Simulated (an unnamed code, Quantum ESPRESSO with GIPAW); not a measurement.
# C_Q, η_Q and the second-order shift of 35Cl in SrClF

A plane-wave PAW calculation (PBEsol, the unnamed code) gives this electric field gradient, in 10²¹ V/m² and Cartesian axes, at one Cl site of SrClF (atom 3; bound to Sr5; site symmetry 4mm):

```
      0.7085        0.0000        0.0000
      0.0000        0.7085        0.0000
      0.0000        0.0000       -1.4170
```

35Cl has spin 3/2, Q = -0.08112 barn and |γ|/2π = 4.1765 MHz/T. The cell is the P4/nmm form of a database entry, atoms relaxed, static and at 0 K. The PAW files were made for PBE.

**Task.** Find C_Q, η_Q and ν_Q, and the shift and width of the central transition under fast MAS at 9.4 T and 14.1 T.

1. The tensor is symmetric and traceless. Its eigenvalues, ordered by size, are V_xx = 0.7085, V_yy = 0.7085 and V_zz = -1.4170.

2. η_Q = (V_xx − V_yy)/V_zz = 0.000.

3. C_Q = eQV_zz/h. One unit of 10²¹ V/m² with one barn gives 24.18 MHz, so C_Q = 24.18 × −0.08112 × −1.4170 = 2.779 MHz. A spectrum shows its size, not its sign.

4. ν_Q = 3C_Q/[2I(2I−1)] = 1.390 MHz in size, and P_Q = |C_Q|√(1 + η²/3) = 2.779 MHz.

5. The resonances lie at ν0 = 39.26 and 58.89 MHz, so ν_Q/ν0 is 0.035 at most and second order holds. The centre of gravity moves by δ_Q = −(3/40)(P_Q/ν0)² F × 10⁶ ppm, with F = [I(I+1) − 3/4]/[I²(2I−1)²] = 0.3333: -125 ppm at 9.4 T and -55.7 ppm at 14.1 T.

6. Summing the second-order term over orientations gives a full width of 268 ppm (11 kHz) and 119 ppm (7.0 kHz). In ppm both fall as 1/B²: (9.4/14.1)² = 0.444. The spinning rate must pass the static width for this shape to show cleanly.

Measured cost: 1.3 s on 4 threads of Arm Neoverse V1, shared host (unnamed code, SCF and fields at the nuclei, PBEsol, SrClF, 6 atoms, k-mesh 4×4×3, cutoff 420 eV).

[Banner, clock, file and message-heading lines were taken out of the pw.x and gipaw.x logs.]

[Logs are printed without paths, hosts, clocks, repeated set-up lines and the standing remarks that a program may print on its own settings, such as how far it seeks lower states.]

[Hosts, paths, dates, database ids (printed as entryN), source tags and the programs' standing remarks are cut or masked in the printed files.]

[This study's Quantum ESPRESSO runs used a patched development version (8.0dev).]
